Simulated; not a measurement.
# EuAgP: which magnetic order is lowest

A self-consistent run ends on one state, which hangs on the start. Several orders of EuAgP are therefore started and their energies compared.

Method: PBEsol with U = 4.8 eV on Eu f; plane-wave spin-polarised DFT, collinear, default PAW files, self-consistent single point.

### Step 1. Starting point

It takes space group P6_3/mmc (No. 194, hexagonal). The conventional cell has a = 4.395 Å, b = 4.395 Å, c = 8.057 Å, α = 90.00°, β = 90.00°, γ = 120.00°. Eu has 6 P at 3.24 Å and 6 Ag at 3.24 Å nearest. Nearest to Ag lie 3 P at 2.54 Å and 6 Eu at 3.24 Å. Nearest to P lie 3 Ag at 2.54 Å and 6 Eu at 3.24 Å. Farther neighbours are not listed.

### Step 2. Start 1: ferro ++

A self-consistent run from these starting moments shows which magnetic state they lead to.

All moments start parallel, the simplest order.

File input.yaml:

```yaml
crystal:
  lattice:
    - [4.395, 0.0, 0.0]
    - [-2.1975, 3.8061816496, 0.0]
    - [0.0, 0.0, 8.057]
  atoms:
    - { symbol: Eu, position: [0.0, 0.0, 0.0], spin: 7.0 }
    - { symbol: Eu, position: [0.0, 0.0, 0.5], spin: 7.0 }
    - { symbol: Ag, position: [0.3333333333, 0.6666666667, 0.75] }
    - { symbol: Ag, position: [0.6666666667, 0.3333333333, 0.25] }
    - { symbol: P, position: [0.3333333333, 0.6666666667, 0.25] }
    - { symbol: P, position: [0.6666666667, 0.3333333333, 0.75] }
magnetization:
  spin_polarized: true
kpoints:
  mp_grid: { grid: [12, 12, 6] }
hamiltonian:
  xc: pbesol
  hubbard:
    sites: [{ species: Eu, l: f, u_eff: 4.8 }]
    projectors: ortho-atomic
scf:
  occupations: { method: fermi_dirac, width: 0.15 }
  lower_state_search: "off"
checkpoint:
  write: ground.run
  compress: false
  write_wavefunctions: false
  write_every: 100000
```

The run is started by

```bash
dft run input.yaml --threads 4 --pin off --max-ram 8192MiB --backend cpu --events-out ev --progress --plain --runs-dir out
```

Numbers of over 12 decimals in the logs are rounded to 6 here.

The program printed:

```text
band count auto-derived: 59, from the close of a first SCF at 58 (N_el = 82.0; filled up to band 41; 58 by the electrons, moments and atoms)
Engine: dft, aarch64-unknown-linux-gnu
Pseudopotentials: kind: paw
Pseudopotential: Eu, paw, valence charge 17, recommended cutoff 420 eV (normal), Eu.paw
Pseudopotential: Ag, paw, valence charge 19, recommended cutoff 420 eV (normal), Ag.paw
Pseudopotential: P, paw, valence charge 5, recommended cutoff 420 eV (normal), P.paw
Functional definition: PBEsol
  exchange = pbesol_x
  correlation = pbesol_c
Crystal: 6 atoms, lattice volume = 134.779 Å³
Basis set: ecut = 420 eV, 2649 PW (Γ)
Bands: 58, of which v1, the nominal top of the filled ones, is band 41 counted from 1 (40 counted from 0)
Symmetry: 24 space group operations
Space group: P63/mmc (ITA 194), of the structure as read, at distance tolerance 5.1e-5 Å
Magnetic group: BNS 194.263 (UNI 1493), of the structure as read, at distance tolerance 5.1e-5 Å
k-points: 76 of 864
Non-local potential: Eu, projectors of the file, l = 0: 3, l = 1: 2, l = 2: 2, l = 3: 3
Non-local potential: Ag, projectors of the file, l = 0: 3, l = 1: 2, l = 2: 2, l = 3: 1
Non-local potential: P, projectors of the file, l = 0: 2, l = 1: 2, l = 2: 2
PAW form: soft (Blöchl's): semilocal exchange-correlation on the pseudo side does not see the compensation charge
PAW frozen core: Eu, regenerated for the run's functional, and the local potential with it (the file was generated under x = pbe(κ = 0.804, μ = 0.219515), c = pbe(β = 0.066725))
PAW frozen core: Ag, regenerated for the run's functional, and the local potential with it (the file was generated under x = pbe(κ = 0.804, μ = 0.219515), c = pbe(β = 0.066725))
PAW frozen core: P, regenerated for the run's functional, and the local potential with it (the file was generated under x = pbe(κ = 0.804, μ = 0.219515), c = pbe(β = 0.066725))
PAW one-centre angular grid: Eu, 590 points (default); XC on 64 Gauss nodes
PAW one-centre angular grid: Ag, 590 points (default); XC on 64 Gauss nodes
PAW one-centre angular grid: P, 110 points (default); XC on 64 Gauss nodes
Initial density: superposition of atomic densities (chi_scale 0.1, normalization cell)
Starting moments: Σ|m| = 14 μB on 2 of 6 sites
Initial wavefunctions: pseudopotential atomic-orbital guess
Functional: x = pbesol(κ = 0.804, μ = 0.123457), c = pbesol(β = 0.046)
SCF iter   1: F=—  HF=-33856.743091 eV  |F-HF|=—  |Δ(HF+E_count)|=         —  Δρ=2.56e-1 (↑2.56e-1 ↓1.92e-1)  dr2=1.90e1  dr2_m=5.96e1  M=14.305 μB ∫|m|=15.139 μB  β_m=1.00  ethr=3.10e-3  ⟨swp⟩=6.3  Hψ=31591  notcnv=0
preconditioner: auto → Kerker (q_TF=auto, 2.511 Å⁻¹)  [metal: Δε(μ)=0.014 eV  Ē_g=10.230 eV  σ=0.150 eV  W_gap=0.02  n_scr=36 (ndim 8)  ℏωp=25.2 eV  f_vac=0.000  D(μ)=1.63/eV (n_scr^D=2)]
spin=Collinear: Kerker preconditioning applied to the charge; magnetization (m = ρ↑ − ρ↓) channel mixes plain (no charge-response kernel on spin).
SCF iter   2: F=—  HF=-33841.795211 eV  |F-HF|=—  |Δ(HF+E_count)|=    1.49e1  Δρ=4.75e-2 (↑4.75e-2 ↓2.40e-2)  dr2=3.53e0  dr2_m=1.15e0  M=14.044 μB ∫|m|=14.622 μB  β_m=1.00  ethr=3.10e-3  ⟨swp⟩=3.7  Hψ=24498  notcnv=0  defer=32
SCF iter   3: F=—  HF=-33847.838610 eV  |F-HF|=—  |Δ(HF+E_count)|=    6.04e0  Δρ=1.45e-2 (↑1.45e-2 ↓8.70e-3)  dr2=7.38e-1  dr2_m=3.21e-2  M=14.019 μB ∫|m|=14.429 μB  β_m=1.00  ethr=3.10e-3  ⟨swp⟩=3.8  Hψ=22378  notcnv=0  defer=675
SCF iter   4: F=—  HF=-33850.349388 eV  |F-HF|=—  |Δ(HF+E_count)|=    2.51e0  Δρ=1.55e-2 (↑1.55e-2 ↓5.52e-3)  dr2=3.84e-1  dr2_m=5.28e-2  M=14.004 μB ∫|m|=14.339 μB  β_m=0.30  ethr=9.00e-4  ⟨swp⟩=3.8  Hψ=21867  notcnv=0  defer=706
SCF iter   5: F=—  HF=-33855.055563 eV  |F-HF|=—  |Δ(HF+E_count)|=    4.71e0  Δρ=4.63e-3 (↑2.90e-3 ↓4.63e-3)  dr2=4.78e-2  dr2_m=1.01e-2  M=14.017 μB ∫|m|=14.364 μB  β_m=1.00  ethr=4.68e-4  ⟨swp⟩=2.8  Hψ=14674  notcnv=0  defer=705
SCF iter   6: F=—  HF=-33856.541882 eV  |F-HF|=—  |Δ(HF+E_count)|=    1.49e0  Δρ=2.43e-3 (↑1.76e-3 ↓2.43e-3)  dr2=2.32e-2  dr2_m=6.34e-4  M=14.017 μB ∫|m|=14.351 μB  β_m=1.00  ethr=5.83e-5  ⟨swp⟩=2.1  Hψ=15398  notcnv=0  defer=707
SCF iter   7: F=—  HF=-33857.227919 eV  |F-HF|=—  |Δ(HF+E_count)|=   6.86e-1  Δρ=3.39e-3 (↑3.39e-3 ↓1.03e-3)  dr2=9.15e-3  dr2_m=5.14e-3  M=14.012 μB ∫|m|=14.327 μB  β_m=0.30  ethr=2.82e-5  ⟨swp⟩=2.6  Hψ=14729  notcnv=0  defer=707
SCF iter   8: F=—  HF=-33857.483344 eV  |F-HF|=—  |Δ(HF+E_count)|=   2.55e-1  Δρ=2.02e-3 (↑2.02e-3 ↓9.12e-4)  dr2=2.17e-3  dr2_m=2.51e-3  M=14.013 μB ∫|m|=14.329 μB  β_m=0.30  ethr=1.12e-5  ⟨swp⟩=2.0  Hψ=14091  notcnv=0  defer=707
SCF iter   9: F=—  HF=-33857.608702 eV  |F-HF|=—  |Δ(HF+E_count)|=   1.25e-1  Δρ=1.01e-3 (↑8.80e-4 ↓1.01e-3)  dr2=1.94e-4  dr2_m=1.06e-3  M=14.014 μB ∫|m|=14.332 μB  β_m=1.00  ethr=2.64e-6  ⟨swp⟩=2.0  Hψ=13129  notcnv=0  defer=707
SCF iter  10: F=—  HF=-33857.676227 eV  |F-HF|=—  |Δ(HF+E_count)|=   6.75e-2  Δρ=3.81e-4 (↑3.27e-4 ↓3.81e-4)  dr2=3.79e-4  dr2_m=4.32e-5  M=14.015 μB ∫|m|=14.336 μB  β_m=1.00  ethr=2.37e-7  ⟨swp⟩=3.1  Hψ=15972  notcnv=0  defer=706
[...]
spin-set hold released at iteration 11 (settled: charge residual and site-moment steps within their bounds): the magnetisation degrees of freedom join the quasi-Newton model from the next iteration; the mixer history was flushed
SCF iter  12: F=—  HF=-33857.718306 eV  |F-HF|=—  |Δ(HF+E_count)|=   1.32e-2  Δρ=2.46e-4 (↑1.15e-4 ↓2.46e-4)  dr2=5.87e-5  dr2_m=3.07e-5  M=14.015 μB ∫|m|=14.333 μB  β_m=0.65  ethr=6.36e-8  ⟨swp⟩=2.0  Hψ=13882  notcnv=0  defer=704
SCF iter  13: F=—  HF=-33857.731688 eV  |F-HF|=—  |Δ(HF+E_count)|=   1.34e-2  Δρ=3.98e-4 (↑3.98e-4 ↓1.26e-4)  dr2=7.50e-5  dr2_m=8.41e-5  M=14.015 μB ∫|m|=14.331 μB  β_m=0.62  ethr=6.36e-8  ⟨swp⟩=3.0  Hψ=17269  notcnv=0  defer=704
SCF iter  14: F=—  HF=-33857.731658 eV  |F-HF|=—  |Δ(HF+E_count)|=   3.01e-5  Δρ=8.36e-5 (↑5.37e-5 ↓8.36e-5)  dr2=3.17e-6  dr2_m=5.59e-6  M=14.015 μB ∫|m|=14.332 μB  β_m=0.69  ethr=6.36e-8  ⟨swp⟩=2.0  Hψ=11860  notcnv=0  defer=705
SCF iter  15: F=—  HF=-33857.731666 eV  |F-HF|=—  |Δ(HF+E_count)|=   8.23e-6  Δρ=5.39e-5 (↑5.39e-5 ↓2.27e-5)  dr2=1.39e-6  dr2_m=1.75e-6  M=14.015 μB ∫|m|=14.331 μB  β_m=0.85  ethr=3.87e-9  ⟨swp⟩=2.2  Hψ=13430  notcnv=0  defer=705
SCF iter  16: F=—  HF=-33857.731667 eV  |F-HF|=—  |Δ(HF+E_count)|=   4.31e-7  Δρ=1.31e-5 (↑1.31e-5 ↓7.23e-6)  dr2=1.68e-7  dr2_m=1.11e-7  M=14.015 μB ∫|m|=14.332 μB  β_m=0.84  ethr=1.70e-9  ⟨swp⟩=2.0  Hψ=10045  notcnv=0  defer=705
SCF iter  17: F=-33857.731667 eV  HF=-33857.731667 eV  |F-HF|=2.37e-8  |Δ(HF+E_count)|=   2.05e-8  Δρ=2.30e-6 (↑2.30e-6 ↓2.14e-6)  dr2=4.30e-8  dr2_m=2.09e-9  M=14.015 μB ∫|m|=14.332 μB  ethr=1.22e-10  ⟨swp⟩=11.1  Hψ=38717  notcnv=0
SCF 1, on 58 bands, converged in 17 iterations: F = -33857.731667 eV; the run's SCF on all bands comes behind
  greatest PAW one-centre occupation: 1.001 electrons in one spin orbital (limit 2), on the Ag atom at site 3 (counted from 0), in its partial waves of l = 0
The result of the SCF on 58 bands, without forces or a stress, told ahead of the SCF on all bands, whose result is the run's:
SCF converged after 17 iterations
Magnetization: 14.0152 μB (48.0076 up, 33.9924 down)
Absolute magnetization: 14.3334 μB (∫|ρ↑−ρ↓|, with the PAW one-centre terms)
Spin contamination: 0.0464 ħ² per cell (⟨S²⟩ above its minimum at these occupations)
Per-site moments (μB) at R_I (Å): [(6.908851, 1.336390), (6.908851, 1.336390), (-0.00964405, 1.046700), (-0.00964405, 1.046700), (-0.055380, 1.046700), (-0.055380, 1.046700)]
Free energy (F): -33857.731667 eV
Harris-Foulkes:  -33857.731667 eV  (|F-HF|=2.37e-8)
Internal energy: -33857.685243 eV  (E = F + TS)
E sigma→0 (E₀):  -33857.708455 eV
Entropy (-TS):   -0.046424 eV (-7.737 meV/atom)
Fermi energy:    12.273972 eV
--- Per-component energies (eV) ---
  E_band       = -608.294792
  E_kinetic    = 1895.088580
  E_local      = -9855.701045  (includes V_loc(G=0)·N_el)
  E_nonlocal   = 1195.792966
  E_hartree    = 4238.407996
  E_xc         = -840.792503
  E_vxc        = -994.424136  (∫ρ·V_xc dr)
  E_hubbard    = 0.345021  (on-site DFT+U / exact-exchange correction)
  E_vhub       = -32.673300  (the Hubbard potential's part of the band-sum identity)
  E_paw        = -21357.840300  (= ΣΔE_a)
  E_vpaw       = -1293.184065  (= ΣTr[D̂ρ^β])
  E_aug_tail   = 0.000587  (compensation charges beyond the density's cutoff)
  E_ewald      = -9134.897877
  E_core_change = 1.911332  (= ΣΔE_core)
  E_smearing   = -0.046424  (= −TS)
  E_closure    = -0.000000  (closes the sum)
  Σ components = -33857.731667   (vs F -33857.731667, Δ=0.00e0)
--- Band table (eV; the first three rows and the last of 152) ---
  k-point 0 ↑: bands = [... 37 lower, 10.9357, 10.9370, 10.9370, 10.9375, 10.9479, 10.9479, 11.3566, 11.3566, ... 13 higher]
  k-point 1 ↑: bands = [... 37 lower, 10.8905, 10.8905, 10.9337, 10.9337, 10.9357, 10.9374, 11.4632, 11.4632, ... 13 higher]
  k-point 2 ↑: bands = [... 37 lower, 10.8847, 10.9010, 10.9197, 10.9197, 10.9360, 10.9370, 11.1811, 11.7006, ... 13 higher]
  k-point 75 ↓: bands = [... 37 lower, 15.6396, 16.4414, 16.4414, 16.9198, 16.9198, 17.8927, 17.8927, 18.0837, ... 13 higher]
Bands: 59, of which v1, the nominal top of the filled ones, is band 41 counted from 1 (40 counted from 0)
Initial density: handed on by an earlier stage of this run
Starting moments: Σ|m| = 14 μB on 2 of 6 sites; this step starts from the density that it was given
iter 1 solved again at ethr=1.23e-7 eV; its pass at ethr=3.10e-3 eV (dr2=1.01e-4 eV) is discarded
SCF iter   1: F=—  HF=-33857.731670 eV  |F-HF|=—  |Δ(HF+E_count)|=         —  Δρ=2.41e-6 (↑2.41e-6 ↓2.16e-6)  dr2=4.18e-8  dr2_m=2.14e-9  M=14.015 μB ∫|m|=14.332 μB  β_m=0.30  ethr=1.23e-7  ⟨swp⟩=5.6  Hψ=68068  notcnv=0
eigensolver tolerance schedule: the retry pair's looser diagonalisation over-reported the residual by 2419.97 of it (diagonalisation noise at 0.11 of the residual, at the tolerance the schedule requests for it); recorded, not acted on — ethr = c·dr2/N_el stays at c = 1.0e-1
preconditioner: auto → Kerker (q_TF=auto, 2.511 Å⁻¹)  [metal: Δε(μ)=0.171 eV  Ē_g=11.697 eV  σ=0.150 eV  W_gap=0.26  n_scr=36 (ndim 8)  ℏωp=25.2 eV  f_vac=0.000  D(μ)=0.48/eV (n_scr^D=2)]
spin=Collinear: Kerker preconditioning applied to the charge; magnetization (m = ρ↑ − ρ↓) channel mixes plain (no charge-response kernel on spin).
SCF iter   2: F=—  HF=-33857.731667 eV  |F-HF|=—  |Δ(HF+E_count)|=   3.26e-6  Δρ=1.63e-6 (↑1.44e-6 ↓1.63e-6)  dr2=2.91e-8  dr2_m=7.46e-10  M=14.015 μB ∫|m|=14.332 μB  β_m=0.58  ethr=5.10e-11  ⟨swp⟩=7.9  Hψ=36520  notcnv=0
SCF iter   3: F=-33857.731667 eV  HF=-33857.731667 eV  |F-HF|=5.67e-9  |Δ(HF+E_count)|=   4.32e-9  Δρ=9.81e-7 (↑9.81e-7 ↓8.64e-7)  dr2=1.06e-8  dr2_m=1.88e-10  M=14.015 μB ∫|m|=14.332 μB  ethr=3.54e-11  ⟨swp⟩=1.3  Hψ=18835  notcnv=0
SCF 2 converged in 3 iterations: F = -33857.731667 eV  dr2 = 1.06e-8
SCF converged after 20 iterations (17 of them on 58 bands)
Magnetization: 14.0152 μB (48.0076 up, 33.9924 down)
Absolute magnetization: 14.3334 μB (∫|ρ↑−ρ↓|, with the PAW one-centre terms)
Spin contamination: 0.0464 ħ² per cell (⟨S²⟩ above its minimum at these occupations)
Per-site moments (μB) at R_I (Å): [(6.908853, 1.336390), (6.908853, 1.336390), (-0.00964453, 1.046700), (-0.00964453, 1.046700), (-0.055381, 1.046700), (-0.055381, 1.046700)]
Free energy (F): -33857.731667 eV
Harris-Foulkes:  -33857.731667 eV  (|F-HF|=5.67e-9)
Internal energy: -33857.685242 eV  (E = F + TS)
E sigma→0 (E₀):  -33857.708454 eV
Entropy (-TS):   -0.046425 eV (-7.737 meV/atom)
Fermi energy:    12.273980 eV
--- Per-component energies (eV) ---
  E_band       = -608.292810
  E_kinetic    = 1895.088202
  E_local      = -9855.696306  (includes V_loc(G=0)·N_el)
  E_nonlocal   = 1195.792187
  E_hartree    = 4238.403816
  E_xc         = -840.792568
  E_vxc        = -994.424221  (∫ρ·V_xc dr)
  E_hubbard    = 0.345017  (on-site DFT+U / exact-exchange correction)
  E_vhub       = -32.673339  (the Hubbard potential's part of the band-sum identity)
  E_paw        = -21357.839632  (= ΣΔE_a)
  E_vpaw       = -1293.184250  (= ΣTr[D̂ρ^β])
  E_aug_tail   = 0.000587  (compensation charges beyond the density's cutoff)
  E_ewald      = -9134.897877
  E_core_change = 1.911332  (= ΣΔE_core)
  E_smearing   = -0.046425  (= −TS)
  E_closure    = 0.000000  (closes the sum)
  Σ components = -33857.731667   (vs F -33857.731667, Δ=0.00e0)
--- Band table (eV; the first three rows and the last of 152) ---
  k-point 0 ↑: bands = [... 37 lower, 10.9356, 10.9370, 10.9370, 10.9375, 10.9479, 10.9479, 11.3566, 11.3566, ... 14 higher]
  k-point 1 ↑: bands = [... 37 lower, 10.8905, 10.8905, 10.9337, 10.9337, 10.9357, 10.9374, 11.4633, 11.4633, ... 14 higher]
  k-point 2 ↑: bands = [... 37 lower, 10.8847, 10.9010, 10.9197, 10.9197, 10.9360, 10.9370, 11.1811, 11.7006, ... 14 higher]
  k-point 75 ↓: bands = [... 37 lower, 15.6396, 16.4415, 16.4415, 16.9198, 16.9198, 17.8927, 17.8927, 18.0837, ... 14 higher]
Occupation matrices written to <dir>
```

Wall time 66 s (4 threads of Arm Neoverse V1, shared host); peak memory 1.2 GiB.

The column dr2 measures how far the density is from self-consistency, as an energy; F and HF (Harris–Foulkes) agree once it is small.

Site moment by atom:

| atom | site moment (μB) |
| --- | --- |
| Eu1 | 6.91 |
| Eu2 | 6.91 |
| Ag3 | -0.01 |
| Ag4 | -0.01 |
| P5 | -0.06 |
| P6 | -0.06 |

The run ends ferromagnetic, with moments up to 6.91 μB.

(Continued in part 2 of 2.)

[Logs and program files are shortened in this print: banners, set-up blocks, solver, clock and traceback lines can be left out without a mark of their own.]

[Logs are printed without paths, hosts, clocks, repeated set-up lines and the standing remarks that a program may print on its own settings, such as how far it seeks lower states.]

[Hosts, paths, dates, database ids (printed as entryN), source tags and the programs' standing remarks are cut or masked in the printed files.]

[Where a cell is said to come from a database of computed structures, the database is the Materials Project.]
